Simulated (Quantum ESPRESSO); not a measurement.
# Ni3Pt: magnetism against biaxial strain, part 2 of 2

Wanted: the trend of the moments of Ni3Pt with biaxial strain.

Quantum ESPRESSO 7.5; PBE; plane waves with GBRV 1.5 PBE potentials, no spin-orbit coupling.

So far, absolute magnetization (μB): step 2 (biaxial 0.96, ferro +++) 2.40; step 3 (Kohn–Sham states 45, start moments [1.0, 1.0, -1.0, 0.0] μB) 2.40; step 5 (cell volume +17.4 %, value 1.04 factor) 2.95.

**6. A faulty input**

One input was spoiled on purpose, to see how the program answers.

Input file pw.in:

```
&CONTROL
  calculation = 'scf'
  prefix = 'pwscf'
  outdir = './tmp'
  pseudo_dir = './pseudo'
  disk_io = 'nowf'
  tprnfor = .true.
  tstress = .true.
/
&SYSTEM
  ibrav = 0
  nat = 4
  ntyp = 2
  ecutwfc = 16
  ecutrho = 280
  nbnd = 46
  occupations = 'smearing'
  smearing = 'fd'
  degauss = 0.00367493
  nspin = 2
  starting_magnetization(1) = 0.0556
  starting_magnetization(2) = 0
/
&ELECTRONS
  conv_thr = 8d-09
  electron_maxstep = 100
  mixing_beta = 0.3
/
ATOMIC_SPECIES
Ni     58.6934 ni_pbe_v1.4.uspp.F.UPF
Pt    195.0840 pt_pbe_v1.4.uspp.F.UPF
CELL_PARAMETERS angstrom
   3.6245667900    0.0000000000    0.0000000000
   0.0000000000    3.6245667900    0.0000000000
   0.0000000000    0.0000000000    3.6245667900
ATOMIC_POSITIONS crystal
Ni      0.5000000000    0.0000000000    0.5000000000
Ni      0.0000000000    0.5000000000    0.5000000000
Ni      0.5000000000    0.5000000000    0.0000000000
Pt      0.0000000000    0.0000000000    0.0000000000
K_POINTS automatic
8 8 8 0 0 0
```

Launch:

```
$ OMP_NUM_THREADS=1 mpirun -n 2 pw.x -nk 2 -in pw.in > pw.out
```

The log of the run:

```text
[banner, memory and clock lines left out]
Program PWSCF v.7.5 starts

     Message from routine setup:
     using ibrav=0 with symmetry is DISCOURAGED, use correct ibrav instead

     bravais-lattice index     =            0
     lattice parameter (alat)  =       6.8494  a.u.
     unit-cell volume          =     321.3401 (a.u.)^3
     number of atoms/cell      =            4
     number of atomic types    =            2
     number of electrons       =        70.00
     number of Kohn-Sham states=           46
     kinetic-energy cutoff     =      16.0000  Ry
     charge density cutoff     =     280.0000  Ry
     scf convergence threshold =      8.0E-09
     mixing beta               =       0.3000
     number of iterations used =            8  plain     mixing
     Exchange-correlation=  SLA  PW   PBX  PBC
                           (   1   4   3   4   0   0   0)

     [... lines left out ...]
     PseudoPot. # 1 for Ni read from file:
     ni_pbe_v1.4.uspp.F.UPF
     Pseudo is Ultrasoft + core correction, Zval = 18.0

     PseudoPot. # 2 for Pt read from file:
     pt_pbe_v1.4.uspp.F.UPF
     Pseudo is Ultrasoft + core correction, Zval = 16.0

     atomic species   valence    mass     pseudopotential
     Ni               18.00    58.69340     Ni( 1.00)
     Pt               16.00   195.08400     Pt( 1.00)

     Starting magnetic structure
     atomic species   magnetization
     Ni              0.056
     Pt              0.000

     48 Sym. Ops., with inversion, found

   Cartesian axes

     site n.     atom                  positions (alat units)
         1        Ni     tau(   1) = (   0.5000000   0.0000000   0.5000000  )
         2        Ni     tau(   2) = (   0.0000000   0.5000000   0.5000000  )
         3        Ni     tau(   3) = (   0.5000000   0.5000000   0.0000000  )
         4        Pt     tau(   4) = (   0.0000000   0.0000000   0.0000000  )

     number of k points=    35  Fermi-Dirac smearing, width (Ry)=  0.0037

     Dense  grid:    25413 G-vectors     FFT dimensions: (  40,  40,  40)

     Smooth grid:     2801 G-vectors     FFT dimensions: (  18,  18,  18)

     Check: negative core charge=   -0.000013
     Generating pointlists ...
     new r_m :   0.2917 (alat units)  1.9979 (a.u.) for type    1
     new r_m :   0.2917 (alat units)  1.9979 (a.u.) for type    2

     Initial potential from superposition of free atoms

     starting charge      63.5000, renormalised to      70.0000

     negative rho (up, down):  1.004E-01 1.004E-01
     Starting wfcs are   51 randomized atomic wfcs

     Self-consistent Calculation

     iteration #  1     ecut=    16.00 Ry     beta= 0.30
     Davidson diagonalization with overlap
     ethr =  1.00E-02,  avg # of iterations =  4.1

     negative rho (up, down):  9.500E-02 9.483E-02

     total energy              =   -1188.77175689 Ry
     estimated scf accuracy    <     130.80162593 Ry

     total magnetization       =     0.54 Bohr mag/cell
     absolute magnetization    =     0.57 Bohr mag/cell

     [... further iterations left out ...]

     iteration # 16     ecut=    16.00 Ry     beta= 0.30
     Davidson diagonalization with overlap
     ethr =  5.46E-11,  avg # of iterations =  2.0

     negative rho (up, down):  8.602E-02 8.602E-02

     Magnetic moment per site  (integrated on atomic sphere of radius R)
     atom   1 (R=0.292)  charge= 17.0876  magn= -0.0001
     atom   2 (R=0.292)  charge= 17.0876  magn= -0.0001
     atom   3 (R=0.292)  charge= 17.0876  magn= -0.0001
     atom   4 (R=0.292)  charge= 13.5078  magn=  0.0001

     End of self-consistent calculation

     [... lines left out ...]
     the Fermi energy is    19.6833 ev

!    total energy              =   -1203.02452168 Ry
     estimated scf accuracy    <          6.9E-09 Ry
     smearing contrib. (-TS)   =      -0.00295925 Ry
     internal energy E=F+TS    =   -1203.02156243 Ry

     The total energy is F=E-TS. E is the sum of the following terms:
     one-electron contribution =    -520.05440282 Ry
     hartree contribution      =     292.84879983 Ry
     xc contribution           =    -154.84058683 Ry
     ewald contribution        =    -820.97537261 Ry

     total magnetization       =    -0.00 Bohr mag/cell
     absolute magnetization    =     0.00 Bohr mag/cell

     convergence has been achieved in  16 iterations

     negative rho (up, down):  8.602E-02 8.602E-02

     Forces acting on atoms (cartesian axes, Ry/au):

     atom    1 type  1   force =     0.00000000    0.00000000    0.00000000
     atom    2 type  1   force =     0.00000000    0.00000000    0.00000000
     atom    3 type  1   force =     0.00000000    0.00000000    0.00000000
     atom    4 type  2   force =     0.00000000    0.00000000    0.00000000

     Total force =     0.000000     Total SCF correction =     0.000000

     Computing stress (Cartesian axis) and pressure

     negative rho (up, down):  8.602E-02 8.602E-02
          total   stress  (Ry/bohr**3)                   (kbar)     P=   -54113.44
  -0.36785571   0.00000000   0.00000000       -54113.44        0.00        0.00
   0.00000000  -0.36785571   0.00000000            0.00   -54113.44        0.00
   0.00000000   0.00000000  -0.36785571            0.00        0.00   -54113.44
```

It took 26 s on 2 MPI ranks of Intel Xeon Platinum 8259CL at 2.50GHz (Skylake/Cascade Lake), shared host; peak memory 0.2 GiB; 52 s of CPU time.

The run converged, but its input is faulty, so its numbers are not to be trusted.

The fault in the input: a cutoff far too low.

Side by side:

```
                   quantity  this run  same start on sound input  difference
        largest moment (μB)  1.031e-4                    0.73056      -0.730
         magnetization (μB)         0                       2.42       -2.42
absolute magnetization (μB)         0                      2.716       -2.72
```

One result that differs is the largest moment, 1.0e-4 μB against 0.731 μB.

**7. The series**

The runs not shown differ from these in the moved quantity alone.

States, by row:

```
biaxial      ferro +++      ferri ++-  no spin polarisation
   0.96  ferromagnetic  ferromagnetic          non-magnetic
   0.98  ferromagnetic  ferromagnetic          non-magnetic
      1  ferromagnetic   non-magnetic          non-magnetic
   1.02  ferromagnetic   non-magnetic          non-magnetic
   1.04  ferromagnetic   non-magnetic          non-magnetic
```

The largest site moment by biaxial:

```
biaxial (factor)  ferro +++ (μB)  ferri ++- (μB)
          0.9600           0.664           0.664
          0.9800           0.697           0.697
          1.0000           0.731          7.8e-6
          1.0200           0.772         0.00247
          1.0400           0.800          9.3e-4
```

The energy less that of the parallel start by biaxial; values in meV a seeded atom:

```
biaxial (factor)  ferri ++-  no spin polarisation
          0.9600          0                  29.6
          0.9800          0                  37.5
          1.0000       45.1                  45.1
          1.0200       52.3                  52.2
          1.0400       58.7                  58.7
```

Table of energy over the lowest by biaxial; values in meV an atom:

```
biaxial (factor)  ferro +++  ferri ++-  no spin polarisation
          0.9600        103        103                   126
          0.9800       34.8       34.8                  62.9
          1.0000       2.24       36.1                  36.1
          1.0200          0       39.2                  39.2
          1.0400       22.5       66.6                  66.5
```

**8. Summary of results**

| Property | Result |
| --- | --- |
| moment, parallel start | 0.664 to 0.800 μB |
| states met from these starts | ferromagnetic and non-magnetic |

**Reading.** The moment of the parallel start goes from 0.664 μB at 0.96 to 0.800 μB at 1.04. The net moment of the cell goes from 2.16 to 2.61 μB. The radius of the spheres follows the nearest distance, so part of the change of the site moments is the spheres'. Some or all runs of the second start lost their moments or typed signs, and their energies are those of the state reached. The largest moment of the start ferri ++- lies between 7.8e-6 and 0.697 μB.

[Logs and program files are shortened in this print: banners, set-up blocks, solver, clock and traceback lines can be left out without a mark of their own.]

[Logs are printed without paths, hosts, clocks, repeated set-up lines and the standing remarks that a program may print on its own settings, such as how far it seeks lower states.]

[Hosts, paths, dates, database ids (printed as entryN), source tags and the programs' standing remarks are cut or masked in the printed files.]

[Where a cell is said to come from a database of computed structures, the database is the Materials Project.]
